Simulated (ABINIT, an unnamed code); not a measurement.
# CaO2 (I4/mmm): G0W0 with ABINIT, start to end

Aim: the G0W0 gap of CaO2 (I4/mmm) on PBEsol, step by step.

Method: PBEsol and many-body steps on it, plane waves, in ABINIT 10.8.3.

## Step 1: Starting point

It takes space group I4/mmm (No. 139, tetragonal). Conventional cell: a = 3.280 Å, b = 3.280 Å, c = 6.715 Å, α = 90.00°, β = 90.00°, γ = 90.00°. Nearest to Ca lie 10 O at 2.44 to 2.61 Å. O has 1 O at 1.50 Å and 5 Ca at 2.44 to 2.61 Å nearest. Farther neighbours and most contacts between anions are not listed.

The cell and positions are those that the Materials Project relaxed with its own functionals (PBE, PBE+U or r2SCAN), kept fixed.

## Step 2: Ground state

This step: ABINIT 10.8.3; DFT, PBEsol, plane waves, norm-conserving pseudopotentials.

The ground-state density comes first.

run.abi reads:

```
acell 3*1.0 Angstrom
rprim 
  -1.640122151100 1.640122151100 3.357568460000
  1.640122151100 -1.640122151100 3.357568460000
  1.640122151100 1.640122151100 -3.357568460000
ntypat 2
znucl 20 8
natom 3
typat 1 2 2
xred 
  0.500000000000 0.500000000000 0.000000000000
  0.887950980000 0.887950980000 0.000000000000
  0.112049020000 0.112049020000 0.000000000000
pp_dirpath "pseudos"
pseudos "Ca.upf, O.upf"
ecut 36
ngkpt 8 8 8
nshiftk 1
shiftk 0 0 0
kptopt 1
chksymbreak 0
nband 16
occopt 1
tolvrs 1e-10
nstep 60
prtwf 0
optforces 0
optstress 0
indata_prefix "in"
outdata_prefix "out"
tmpdata_prefix "tmp"
```

On the command line:

```sh
$ OMP_NUM_THREADS=1 mpirun -n 4 abinit run.abi > log
```

Numbers of over 12 decimals in the logs are rounded to 6 here.

Output:

```text
.Version 10.8.3 of ABINIT. v10.8.2 released Aug 2026.

 Symmetries : space group I4/m m m (#139); Bravais tI (body-center tetrag.)
================================================================================
 Values of the parameters that define the memory need of the present run
     intxc =       0    ionmov =       0      iscf =       7    lmnmax =       6
     lnmax =       6     mgfft =      45  mpssoang =       3    mqgrid =    3001
     natom =       3  nloc_mem =       1    nspden =       1   nspinor =       1
    nsppol =       1      nsym =      16    n1xccc =    2501    ntypat =       2
    occopt =       1   xclevel =       2
-    mband =          16        mffmem =           1         mkmem =          15
       mpw =        2540          nfft =       91125          nkpt =          59
================================================================================
  Rough estimation (10% accuracy) of disk space for files :
================================================================================

--------------------------------------------------------------------------------
------------- Echo of variables that govern the present computation ------------
--------------------------------------------------------------------------------
 -outvars: echo values of preprocessed input variables --------
            acell      1.8897261259E+00  1.8897261259E+00  1.8897261259E+00 Bohr

      chksymbreak           0
             ecut      3.60000000E+01 Hartree
-          fftalg         312

              ixc     -116133
              kpt      0.00000000E+00  0.00000000E+00  0.00000000E+00
                       1.25000000E-01  0.00000000E+00  0.00000000E+00
                       2.50000000E-01  0.00000000E+00  0.00000000E+00
                       3.75000000E-01  0.00000000E+00  0.00000000E+00
                       5.00000000E-01  0.00000000E+00  0.00000000E+00
                       1.25000000E-01  1.25000000E-01  0.00000000E+00
                       2.50000000E-01  1.25000000E-01  0.00000000E+00
                       3.75000000E-01  1.25000000E-01  0.00000000E+00
                       5.00000000E-01  1.25000000E-01  0.00000000E+00
   [... 39 further rows ...]
                       5.00000000E-01  5.00000000E-01  2.50000000E-01
                      -3.75000000E-01  5.00000000E-01  2.50000000E-01
                       outvar_i_n : Printing only first  50 k-points.
         kptrlatt        8    0    0      0    8    0      0    0    8
          kptrlen      4.95901069E+01
P           mkmem          15
            natom           3
            nband          16
            ngfft          45      45      45
             nkpt          59
            nstep          60
             nsym          16
           ntypat           2
              occ      2.000000  2.000000  2.000000  2.000000  2.000000  2.000000
                       2.000000  2.000000  2.000000  2.000000  2.000000  0.000000
                       0.000000  0.000000  0.000000  0.000000
        optforces           0
        optstress           0
            prtwf           0
            rprim     -1.6401221511E+00  1.6401221511E+00  3.3575684600E+00
[...]
spgroup         139

           tolvrs      1.00000000E-10

             xred      5.0000000000E-01  5.0000000000E-01 -2.2178622564E-17
[...]
znucl       20.00000    8.00000

================================================================================

 chkinp: Checking input parameters for consistency.

================================================================================
== DATASET  1 ==================================================================
-   mpi_nproc: 4, omp_nthreads: 1 (-1 if OMP is not activated)

--- !DatasetInfo
iteration_state: {dtset: 1, }
dimensions: {natom: 3, nkpt: 59, mband: 16, nsppol: 1, nspinor: 1, nspden: 1, mpw: 2540, }
cutoff_energies: {ecut:  36.0, pawecutdg:  -1.0, }
electrons: {nelect:   2.20000000E+01, charge:   0.00000000E+00, occopt:   1.00000000E+00, tsmear:   1.00000000E-02, }

 Real(R)+Recip(G) space primitive vectors, cartesian coordinates (Bohr,Bohr^-1):
 R(1)= -3.0993817  3.0993817  6.3448848  G(1)=  0.0000000  0.1613225  0.0788036
 R(2)=  3.0993817 -3.0993817  6.3448848  G(2)=  0.1613225  0.0000000  0.0788036
 R(3)=  3.0993817  3.0993817 -6.3448848  G(3)=  0.1613225  0.1613225  0.0000000
 Unit cell volume ucvol=  2.4380009E+02 bohr^3
 Angles (23,13,12)=  1.32604999E+02  1.32604999E+02  6.92751587E+01 degrees

 getcut: wavevector=  0.0000  0.0000  0.0000  ngfft=  45  45  45
         ecut(hartree)=     36.000   => boxcut(ratio)=   2.11257

--- Pseudopotential description ------------------------------------------------
- Ca Generated using ONCVPSP code by D. R. Hamann
- 20.00000  10.00000  180301                  znucl, zion, pspdat
12 -116133 2 -1 1746                          pspcod,pspxc,lmax,lloc,mmax
     nproj     2     2     2
  pspatm : epsatm=   12.46101000
         --- l  ekb(1:nproj) -->
[...]
pspatm: atomic psp has been read  and splines computed

- O Generated using ONCVPSP code by D. R. Hamann
-  8.00000   6.00000  180301                  znucl, zion, pspdat
12 -116133 2 -1 936                           pspcod,pspxc,lmax,lloc,mmax
     nproj     2     2     1
  pspatm : epsatm=    6.22910120
         --- l  ekb(1:nproj) -->
[...]
2   -1.335834
 pspatm: atomic psp has been read  and splines computed

   5.48222673E+02                                ecore*ucvol(ha*bohr**3)
--------------------------------------------------------------------------------

_setup2: Arith. and geom. avg. npw (full set) are    2515.033    2515.018

================================================================================

--- !BeginCycle
iteration_state: {dtset: 1, }
solver: {iscf: 7, nstep: 60, nline: 4, wfoptalg: 0, }
tolerances: {tolvrs: 1.00E-10, }

     iter   Etot(hartree)      deltaE(h)  residm     vres2
 ETOT  1  -71.571912060407    -7.157E+01 1.334E-01 3.052E+02
 ETOT  2  -71.618391199345    -4.648E-02 3.365E-02 2.693E+02
 ETOT  3  -71.663197070828    -4.481E-02 6.020E-03 4.594E+00
 ETOT  4  -71.663747003735    -5.499E-04 4.076E-03 2.225E-01
 ETOT  5  -71.663773596229    -2.659E-05 3.663E-03 6.668E-03
 ETOT  6  -71.663774499765    -9.035E-07 2.758E-03 7.429E-05
 ETOT  7  -71.663774507231    -7.467E-09 2.722E-03 9.197E-07
 ETOT  8  -71.663774507374    -1.423E-10 1.472E-03 7.472E-08
 ETOT  9  -71.663774507388    -1.447E-11 1.443E-03 3.416E-09
 ETOT 10  -71.663774507388     2.416E-13 6.286E-04 1.678E-11

 At SCF step   10       vres2   =  1.68E-11 < tolvrs=  1.00E-10 =>converged.

--- !ResultsGS
iteration_state: {dtset: 1, }
comment   : Summary of ground state results
lattice_vectors:
- [ -3.0993817,   3.0993817,   6.3448848, ]
- [  3.0993817,  -3.0993817,   6.3448848, ]
- [  3.0993817,   3.0993817,  -6.3448848, ]
lattice_lengths: [   7.71167,    7.71167,    7.71167, ]
lattice_angles: [132.605, 132.605,  69.275, ] # degrees, (23, 13, 12)
lattice_volume:   2.4380009E+02
convergence: {deltae:  2.416E-13, res2:  1.678E-11, residm:  6.286E-04, diffor:  0.000E+00, }
etotal    :  -7.16637745E+01
entropy   :   0.00000000E+00
fermie    :   1.89947104E-01
cartesian_stress_tensor: null
pressure_GPa: null
xred      :
- [  5.0000E-01,   5.0000E-01,  -2.2179E-17, Ca]
- [  8.8795E-01,   8.8795E-01,  -3.9387E-17,  O]
- [  1.1205E-01,   1.1205E-01,  -4.9702E-18,  O]
cartesian_forces: null
force_length_stats: {min: null, max: null, mean: null, }

 Integrated electronic density in atomic spheres:
 ------------------------------------------------
 Atom  Sphere_radius  Integrated_density
[...]
2        2.00000          6.22291404
    3        2.00000          6.22291404
================================================================================

 ----iterations are completed or convergence reached----

 Mean square residual over all n,k,spin=   10.501E-06; max=  62.857E-05
 reduced coordinates (array xred) for    3 atoms
       0.500000000000      0.500000000000     -0.000000000000
       0.887950980000      0.887950980000     -0.000000000000
       0.112049020000      0.112049020000     -0.000000000000
 rms dE/dt=  0.0000E+00; max dE/dt=  0.0000E+00; dE/dt below (all hartree)
    1       0.000000000000      0.000000000000      0.000000000000
    2       0.000000000000      0.000000000000      0.000000000000
    3       0.000000000000      0.000000000000      0.000000000000

 cartesian coordinates (angstrom) at end:
    1     -0.000000    -0.000000     3.357568
    2     -0.000000     0.000000     5.962712
    3     -0.000000    -0.000000     0.752425
 length scales=  1.889726125908  1.889726125908  1.889726125908 bohr
              =  1.000000000000  1.000000000000  1.000000000000 angstroms
 prteigrs : about to open file out_EIG
 Fermi (or HOMO) energy (hartree) =   0.18995   Average Vxc (hartree)=  -0.40185
 Eigenvalues (hartree) for nkpt=  59  k points:
 kpt#   1, nband= 16, wtk=  0.00195, kpt=  0.0000  0.0000  0.0000 (reduced coord)
  -1.23725   -0.58574   -0.53953   -0.53718   -0.53718   -0.33263   -0.05978    0.06412
   0.06412    0.14768    0.14768    0.32297    0.35176    0.39461    0.44210    0.44607
 prteigrs : prtvol=0 or 1, do not print more k-points.

--- !EnergyTerms
iteration_state     : {dtset: 1, }
comment             : Components of total free energy in Hartree
kinetic             :  3.50881343186224E+01
hartree             :  1.47700985970115E+01
xc                  : -1.55127822716820E+01
Ewald energy        : -5.29632928566142E+01
psp_core            :  2.24865658192880E+00
local_psp           : -5.35443844515325E+01
non_local_psp       : -1.75020442512188E+00
total_energy        : -7.16637745073879E+01
total_energy_eV     : -1.95007064796542E+03
band_energy         : -6.87702255311096E+00

== END DATASET(S) ==============================================================
================================================================================

 -outvars: echo values of variables after computation  --------
           etotal     -7.1663774507E+01
            nband          16
             nkpt          59
          spgroup         139
 [... the other variables as echoed above ...]

 Calculation completed.
```

Elapsed: 35 s, on 4 MPI ranks of Arm Neoverse V1, shared host; peak memory 0.37 GiB.

Numbers from this step:

| Quantity | Value |
| --- | --- |
| total energy | -1950.0706 eV |
| gap | 2.769 eV |
| k of the valence top | -0.375, 0.375, 0.375 |
| k of the conduction bottom | -0.375, -0.375, 0.375 |
| least direct gap | 2.930 eV |

The gap is indirect, with the least direct gap 0.16 eV higher.

(Continued in part 2 of 3.)

[Paths, hosts, dates, memory and timing lines, banners, echoed tables and standing remarks are left out of the program output.]

[Logs are printed without paths, hosts, clocks, repeated set-up lines and the standing remarks that a program may print on its own settings, such as how far it seeks lower states.]

[Runs of the session that timed out or met a known fault of the program may be left out.]

[Hosts, paths, dates, database ids (printed as entryN), source tags and the programs' standing remarks are cut or masked in the printed files.]

[G0W0 gaps are taken among the corrected bands and points alone; a level outside them can change the order at an edge.]

[Where the unnamed code stands beside ABINIT at settings called matched, ABINIT's density can come from a denser mesh and the files from another edition; pairs whose starting gaps differed by over 0.03 eV were left out, so agreement reads better than it is.]
